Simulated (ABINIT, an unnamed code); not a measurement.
**How the form of the self-energy moves the gap of ZrSe2 (P-3m1)**

How much does the gap of ZrSe2 (P-3m1) depend on the approximation to the self-energy?

Program: ABINIT 10.8.3. Level of theory: PBE and many-body steps on it, plane waves. Results are calculated unless marked as measured.

**What was measured.**

- Gap 1.2 eV: fundamental indirect gap, quoted from earlier experiment; bulk crystal (quoted in “Stress-Tuned Optical Transitions in Layered 1T-MX2 (M= Hf, Zr, Sn; X= S, Se) Crystals”, 2022, arxiv:2210.12074).

### Step 1. Set-up

Symmetry: P-3m1, No. 164, trigonal system. The conventional cell has a = 3.766 Å, b = 3.766 Å, c = 6.150 Å, α = 90.00°, β = 90.00°, γ = 120.00°. Zr has 6 Se at 2.69 Å nearest. Se has 3 Zr at 2.69 Å nearest. Farther neighbours and most contacts between anions are not listed.

 The runs that relaxed it are not among those shown.

### Step 2. Empty states on the mesh, 3×3×2 mesh, 565 bands

This step: ABINIT 10.8.3; DFT, PBE, plane waves, norm-conserving pseudopotentials.

The sums over transitions need many empty states on a uniform mesh; this step solves for them.

File run.abi:

```
acell 3*1.0 Angstrom
rprim 
  3.765999999623 0.000000000087 0.000000000000
  -1.882999999887 3.261451670282 0.000000000000
  0.000000000000 0.000000000000 6.150000000000
ntypat 2
znucl 40 34
natom 3
typat 1 2 2
xred 
  -0.000000000000 -0.000000000000 0.000000000000
  0.666666666667 0.333333333333 0.741954167904
  0.333333333333 0.666666666667 0.258045832096
pp_dirpath "pseudos"
pseudos "Zr.upf, Se.upf"
ecut 48
ngkpt 3 3 2
nshiftk 1
shiftk 0 0 0
kptopt 1
chksymbreak 0
iscf -2
irdden 1
istwfk *1
nband 565
nbdbuf 50
tolwfr 1e-09
nstep 60
prtvol 0
indata_prefix "in"
outdata_prefix "out"
tmpdata_prefix "tmp"
```

Command:

```console
$ OMP_NUM_THREADS=1 mpirun -n 8 abinit run.abi > log
```

Numbers of over 12 decimals in the logs are rounded to 6 here.

What it wrote:

```text
.Version 10.8.3 of ABINIT. v10.8.2 released Aug 2026.

 Symmetries : space group P-3 m 1 (#164); Bravais hP (primitive hexag.)
[... echo of the input left out ...]
== DATASET  1 ==================================================================
-   mpi_nproc: 8, omp_nthreads: 1 (-1 if OMP is not activated)
-    --> not optimal distribution: autoparal keyword recommended in input file <--

--- !DatasetInfo
iteration_state: {dtset: 1, }
dimensions: {natom: 3, nkpt: 6, mband: 565, nsppol: 1, nspinor: 1, nspden: 1, mpw: 8104, }
cutoff_energies: {ecut:  48.0, pawecutdg:  -1.0, }
[...]
7.38575    7.39253    7.39253    7.39898    7.39898    7.40326    7.40326    7.40848
   7.40858    7.41793    7.41793    7.44854    7.46588    7.47097    7.47118    7.47290
   7.48603    7.48636    7.53331    7.54034    7.54852
 prteigrs : prtvol=0 or 1, do not print more k-points.

== END DATASET(S) ==============================================================
================================================================================

 -outvars: echo values of variables after computation  --------
            nband         565
             nkpt           6
          spgroup         164
 [... the other variables as echoed above ...]

 Calculation completed.
```

The job ended after 20 min (8 MPI ranks of Arm Neoverse N1, shared host; peak memory 1.2 GiB).

Numbers from this step:

```
gap                                                           : 0.4748 eV
k of the valence top                                          : 0, 0, 0
k of the conduction bottom                                    : 0.3333, 0, 0.5
least direct gap                                              : 1.023 eV
k points computed                                             : 6
lowest point of the top converged band, above the valence top : 186.9281 eV
```

On this mesh the gap is 0.475 eV.

The density comes from a self-consistent run that is not shown.

### Step 3. Screening, 3×3×2 mesh, 227 bands, screening to 176.9 eV

The RPA dielectric matrix is built and inverted for each q.

This step: RPA screening on PBE, plane waves, norm-conserving pseudopotentials.

Changes to run.abi since step 2:

```diff
@@ -21,10 +21,11 @@
 chksymbreak 0
-iscf -2
-irdden 1
 istwfk *1
-nband 565
-nbdbuf 50
-tolwfr 1e-09
-nstep 60
-prtvol 0
+occopt 1
+irdwfk 1
+optdriver 3
+nband 227
+ecuteps 6.5
+inclvkb 2
+awtr 1
+symchi 1
 indata_prefix "in"
```

What it wrote:

```text
.Version 10.8.3 of ABINIT. v10.8.2 released Aug 2026.

 Symmetries : space group P-3 m 1 (#164); Bravais hP (primitive hexag.)
[... echo of the input left out ...]
== DATASET  1 ==================================================================
-   mpi_nproc: 8, omp_nthreads: 1 (-1 if OMP is not activated)

--- !DatasetInfo
iteration_state: {dtset: 1, }
dimensions: {natom: 3, nkpt: 6, mband: 227, nsppol: 1, nspinor: 1, nspden: 1, mpw: 8104, }
cutoff_energies: {ecut:  48.0, pawecutdg:  -1.0, }
electrons: {nelect:   6.00000000E+01, charge:   0.00000000E+00, occopt:   1.00000000E+00, tsmear:   1.00000000E-02, }

 SCREENING: Calculation of the susceptibility and dielectric matrices

 Based on a program developped by R.W. Godby, V. Olevano, G. Onida, and L. Reining.
 Incorporated in ABINIT by V. Olevano, G.-M. Rignanese, and M. Torrent.
.Using double precision arithmetic ; gwpc =  8

[... cell and pseudopotentials left out ...]
--------------------------------------------------------------------------------

 ==== K-mesh for the wavefunctions ====
 Number of points in the irreducible wedge :     6
[... list of points left out ...]
 Together with 12 symmetry operations and time-reversal symmetry
 yields    18 points in the full Brillouin Zone.

 ==== Q-mesh for the screening function ====
 Number of points in the irreducible wedge :     6
[... list of points left out ...]
 Together with 12 symmetry operations and time-reversal symmetry
 yields    18 points in the full Brillouin Zone.

 setmesh: FFT mesh size selected  =    27x   27x   50
          total number of points  =        36450

 vcoul_init : cutoff-mode = AUXILIARY_FUNCTION
 q-points for optical limit:   1
     1)      0.000010    0.000020    0.000030

- screening: taking advantage of time-reversal symmetry
- Maximum band index for partially occupied states nbvw = 30
- Remaining bands to be divided among processors   nbcw = 197
- Number of bands treated by each node ~24

 Number of electrons calculated from density =   60.0000; Expected =   60.0000
 average of density, n =  0.117703
 r_s =    1.2658
 omega_plasma =   33.0940 [eV]

 calculating chi0 at frequencies [eV] :
  1    0.000000E+00    0.000000E+00
  2    0.000000E+00    3.309404E+01

--------------------------------------------------------------------------------
  q-point number  1        q = ( 0.000000, 0.000000, 0.000000) [r.l.u.]
--------------------------------------------------------------------------------
[... chi0 elements left out ...]
 For q-point:  0.000010 0.000020 0.000030
  dielectric constant =  33.2266
  dielectric constant without local fields =  38.3943

  Average fulfillment of the sum rule on Im[epsilon] for q-point    1 :     50.90  [%]
[... wings left out ...]
  q-point number  2        q = ( 0.333333, 0.000000, 0.000000) [r.l.u.]
--------------------------------------------------------------------------------
[... chi0 elements left out ...]
  Average fulfillment of the sum rule on Im[epsilon] for q-point    2 :     52.92  [%]

 [... 4 further q-points ...]
```

Elapsed: 3 min, on 8 MPI ranks; peak memory 2.6 GiB; 23 min of CPU time.

Numbers from this step:

```yaml
eps_infinity_with_local_fields_on_this_mesh_along_the_program_s_q_direction: 33.23
the_same_without_local_fields: 38.39
plasma_frequency: 33.09 eV
plane_waves_in_the_screening_matrix: 391
```

Local fields lower ε∞ by 13 %. On a Γ-centred mesh this coarse the value itself is usually too large, while a short band sum pulls it down.

### Step 4. G0W0, Godby-Needs plasmon pole

The self-energy is evaluated for the states that the input lists, and the levels follow from it, in one-shot runs by the linearised quasiparticle equation.

This step: G0W0 on PBE, plane waves, norm-conserving pseudopotentials.

Changes to run.abi since step 3:

```diff
@@ -24,8 +24,17 @@
 irdwfk 1
-optdriver 3
+optdriver 4
 nband 227
+gwcalctyp 0
+ecutsigx 48
+symsigma 1
+nkptgw 2
+kptgw 
+  0.0000000000 0.0000000000 0.0000000000
+  0.3333333333 0.0000000000 0.5000000000
+bdgw 
+  28 32
+  29 32
 ecuteps 6.5
-inclvkb 2
-awtr 1
-symchi 1
+irdscr 1
+ppmodel 1
 indata_prefix "in"
```

What it wrote:

```text
.Version 10.8.3 of ABINIT. v10.8.2 released Aug 2026.

 Symmetries : space group P-3 m 1 (#164); Bravais hP (primitive hexag.)
[... echo of the input left out ...]
== DATASET  1 ==================================================================
-   mpi_nproc: 8, omp_nthreads: 1 (-1 if OMP is not activated)

--- !DatasetInfo
iteration_state: {dtset: 1, }
dimensions: {natom: 3, nkpt: 6, mband: 227, nsppol: 1, nspinor: 1, nspden: 1, mpw: 8104, }
cutoff_energies: {ecut:  48.0, pawecutdg:  -1.0, }
electrons: {nelect:   6.00000000E+01, charge:   0.00000000E+00, occopt:   1.00000000E+00, tsmear:   1.00000000E-02, }

 SIGMA: Calculation of the GW corrections

 Based on a program developped by R.W. Godby, V. Olevano, G. Onida, and L. Reining.
 Incorporated in ABINIT by V. Olevano, G.-M. Rignanese, and M. Torrent.
.Using double precision arithmetic ; gwpc =  8

[... cell and pseudopotentials left out ...]
--------------------------------------------------------------------------------

 ==== K-mesh for the wavefunctions ====
 Number of points in the irreducible wedge :     6
[... list of points left out ...]
 Together with 12 symmetry operations and time-reversal symmetry
 yields    18 points in the full Brillouin Zone.

 ==== Q-mesh for screening function ====
 Number of points in the irreducible wedge :     6
[... list of points left out ...]
 Together with 12 symmetry operations and time-reversal symmetry
 yields    18 points in the full Brillouin Zone.

 vcoul_init : cutoff-mode = AUXILIARY_FUNCTION
 q-points for optical limit:   1
     1)      0.000010    0.000020    0.000030
 setmesh: FFT mesh size selected  =    40x   40x   75
          total number of points  =       120000

 Number of electrons calculated from density =   60.0000; Expected =   60.0000
 average of density, n =  0.117703
 r_s =    1.2658
 omega_plasma =   33.0940 [eV]

 === KS Band Gaps ===
  >>>> For spin  1
   Minimum direct gap =   1.0233 [eV], located at k-point      :   0.0000  0.0000  0.0000
   Fundamental gap    =   0.4749 [eV], Top of valence bands at :   0.0000  0.0000  0.0000
                                       Bottom of conduction at :   0.3333  0.0000  0.5000
 SIGMA fundamental parameters:
 PLASMON POLE MODEL  1
 number of plane-waves for SigmaX                 8101
 number of plane-waves for SigmaC and W            391
 number of plane-waves for wavefunctions          8101
 number of bands                                   227
 number of independent spin polarizations            1
 number of spinorial components                      1
 number of k-points in IBZ                           6
 number of q-points in IBZ                           6
 number of symmetry operations                      12
 number of k-points in BZ                           18
 number of q-points in BZ                           18
 number of frequencies for dSigma/dE                 9
 frequency step for dSigma/dE [eV]                0.25
 number of omega for Sigma on real axis              0
 max omega for Sigma on real axis  [eV]           0.00
 zcut for avoiding poles [eV]                     0.10

 EPSILON^-1 parameters (SCR file):
 dimension of the eps^-1 matrix on file            391
 dimension of the eps^-1 matrix used               391
 number of plane-waves for wavefunctions          8101
 number of bands                                   227
 number of q-points in IBZ                           6
 number of frequencies                               2
 number of real frequencies                          1
 number of imag frequencies                          1

 matrix elements of self-energy operator (all in [eV])

 Perturbative Calculation

--- !SelfEnergy_ee
iteration_state: {dtset: 1, }
kpoint     : [   0.000,    0.000,    0.000, ]
spin       : 1
KS_gap     :    1.023
QP_gap     :    1.752
Delta_QP_KS:    0.729
data: !SigmaeeData |
     Band     E0 <VxcDFT>   SigX SigC(E0)      Z dSigC/dE  Sig(E)    E-E0       E
       28   6.240 -14.863 -16.832   1.573   0.791  -0.264 -15.177  -0.314   5.926
       29   6.240 -14.863 -16.832   1.573   0.791  -0.264 -15.177  -0.314   5.926
       30   6.273 -14.739 -16.460   1.390   0.792  -0.263 -15.001  -0.262   6.011
       31   7.296 -13.994  -8.255  -5.144   0.785  -0.274 -13.527   0.467   7.763
       32   7.296 -13.994  -8.255  -5.144   0.785  -0.274 -13.527   0.467   7.763

--- !SelfEnergy_ee
iteration_state: {dtset: 1, }
kpoint     : [   0.333,    0.000,    0.500, ]
spin       : 1
KS_gap     :    1.573
QP_gap     :    2.256
Delta_QP_KS:    0.683
data: !SigmaeeData |
     Band     E0 <VxcDFT>   SigX SigC(E0)      Z dSigC/dE  Sig(E)    E-E0       E
       29   5.056 -13.810 -15.995   1.713   0.789  -0.268 -14.182  -0.373   4.684
       30   5.174 -14.126 -16.237   1.636   0.789  -0.268 -14.500  -0.375   4.800
       31   6.748 -13.119  -8.209  -4.519   0.791  -0.264 -12.810   0.309   7.056
       32   8.670 -14.961  -8.756  -5.530   0.777  -0.287 -14.436   0.525   9.194

== END DATASET(S) ==============================================================
================================================================================

 -outvars: echo values of variables after computation  --------
           etotal      0.0000000000E+00
            nband         227
             nkpt           6
          spgroup         164
 [... the other variables as echoed above ...]

 Calculation completed.
```

Wall time 40 s (8 MPI ranks); peak memory 2.1 GiB; 5 min of CPU time.

This step gave:

- G0W0 gap on the points computed: 1.045 eV
- starting gap on the mesh: 0.4748 eV
- k of the valence top: 0, 0, 0
- k of the conduction bottom: 0.3333, 0, 0.5
- Z at the valence top: 0.792
- Z at the conduction bottom: 0.791
- least direct G0W0 gap on the computed points: 1.752 eV

The gap on the mesh goes from 0.47 eV to 1.04 eV, a correction of +0.57 eV.

### Step 5. G0W0, von der Linden-Horsch plasmon pole

Changes to run.abi since step 4:

```diff
@@ -38,3 +38,3 @@
 irdscr 1
-ppmodel 1
+ppmodel 3
 indata_prefix "in"
```

What it wrote:

```text
.Version 10.8.3 of ABINIT. v10.8.2 released Aug 2026.

 Symmetries : space group P-3 m 1 (#164); Bravais hP (primitive hexag.)
[... echo of the input left out ...]
== DATASET  1 ==================================================================
-   mpi_nproc: 8, omp_nthreads: 1 (-1 if OMP is not activated)

--- !DatasetInfo
iteration_state: {dtset: 1, }
dimensions: {natom: 3, nkpt: 6, mband: 227, nsppol: 1, nspinor: 1, nspden: 1, mpw: 8104, }
cutoff_energies: {ecut:  48.0, pawecutdg:  -1.0, }
electrons: {nelect:   6.00000000E+01, charge:   0.00000000E+00, occopt:   1.00000000E+00, tsmear:   1.00000000E-02, }

 SIGMA: Calculation of the GW corrections

 Based on a program developped by R.W. Godby, V. Olevano, G. Onida, and L. Reining.
 Incorporated in ABINIT by V. Olevano, G.-M. Rignanese, and M. Torrent.
.Using double precision arithmetic ; gwpc =  8

[... cell and pseudopotentials left out ...]
--------------------------------------------------------------------------------

 ==== K-mesh for the wavefunctions ====
 Number of points in the irreducible wedge :     6
[... list of points left out ...]
 Together with 12 symmetry operations and time-reversal symmetry
 yields    18 points in the full Brillouin Zone.

 ==== Q-mesh for screening function ====
 Number of points in the irreducible wedge :     6
[... list of points left out ...]
 Together with 12 symmetry operations and time-reversal symmetry
 yields    18 points in the full Brillouin Zone.

 vcoul_init : cutoff-mode = AUXILIARY_FUNCTION
 q-points for optical limit:   1
     1)      0.000010    0.000020    0.000030
 setmesh: FFT mesh size selected  =    40x   40x   75
          total number of points  =       120000

 Number of electrons calculated from density =   60.0000; Expected =   60.0000
[...]
number of omega for Sigma on real axis              0
 max omega for Sigma on real axis  [eV]           0.00
 zcut for avoiding poles [eV]                     0.10

 EPSILON^-1 parameters (SCR file):
 dimension of the eps^-1 matrix on file            391
 dimension of the eps^-1 matrix used               391
 number of plane-waves for wavefunctions          8101
 number of bands                                   227
 number of q-points in IBZ                           6
 number of frequencies                               2
 number of real frequencies                          1
 number of imag frequencies                          1

 matrix elements of self-energy operator (all in [eV])

 Perturbative Calculation

--- !SelfEnergy_ee
iteration_state: {dtset: 1, }
kpoint     : [   0.000,    0.000,    0.000, ]
spin       : 1
KS_gap     :    1.023
QP_gap     :    1.918
Delta_QP_KS:    0.895
data: !SigmaeeData |
     Band     E0 <VxcDFT>   SigX SigC(E0)      Z dSigC/dE  Sig(E)    E-E0       E
       28   6.240 -14.863 -16.832   0.901   0.865  -0.156 -15.788  -0.924   5.315
       29   6.240 -14.863 -16.832   0.901   0.865  -0.156 -15.788  -0.924   5.315
       30   6.273 -14.739 -16.460   0.723   0.864  -0.157 -15.601  -0.862   5.411
[...]
--- !SelfEnergy_ee
iteration_state: {dtset: 1, }
kpoint     : [   0.333,    0.000,    0.500, ]
spin       : 1
KS_gap     :    1.573
QP_gap     :    2.401
Delta_QP_KS:    0.828
data: !SigmaeeData |
     Band     E0 <VxcDFT>   SigX SigC(E0)      Z dSigC/dE  Sig(E)    E-E0       E
[...]
31   6.748 -13.119  -8.209  -5.126   0.865  -0.157 -13.306  -0.188   6.560
       32   8.670 -14.961  -8.756  -6.008   0.855  -0.169 -14.792   0.169   8.838

== END DATASET(S) ==============================================================
================================================================================

 -outvars: echo values of variables after computation  --------
           etotal      0.0000000000E+00
            nband         227
             nkpt           6
          spgroup         164
 [... the other variables as echoed above ...]

 Calculation completed.
```

Wall time 19 s (8 MPI ranks); peak memory 1.9 GiB.

This step gave:

```yaml
g0w0_gap_on_the_points_computed: 1.149 eV
starting_gap_on_the_mesh: 0.4748 eV
k_of_the_valence_top: 0, 0, 0
k_of_the_conduction_bottom: 0.3333, 0, 0.5
z_at_the_valence_top: 0.864
z_at_the_conduction_bottom: 0.865
least_direct_g0w0_gap_on_the_computed_points: 1.918 eV
```

Against G0W0 in ABINIT (3×3×2 mesh, 227 bands, screening to 176.9 eV, Godby-Needs plasmon pole), the gap moves by +0.104 eV.

(Continued in part 2 of 2.)

[Paths, hosts, dates, memory and timing lines, banners, echoed tables and standing remarks are left out of the program output.]

[Logs are printed without paths, hosts, clocks, repeated set-up lines and the standing remarks that a program may print on its own settings, such as how far it seeks lower states.]

[Runs of the session that timed out or met a known fault of the program may be left out.]

[Hosts, paths, dates, database ids (printed as entryN), source tags and the programs' standing remarks are cut or masked in the printed files.]

[G0W0 gaps are taken among the corrected bands and points alone; a level outside them can change the order at an edge.]

[Where the unnamed code stands beside ABINIT at settings called matched, ABINIT's density can come from a denser mesh and the files from another edition; pairs whose starting gaps differed by over 0.03 eV were left out, so agreement reads better than it is.]
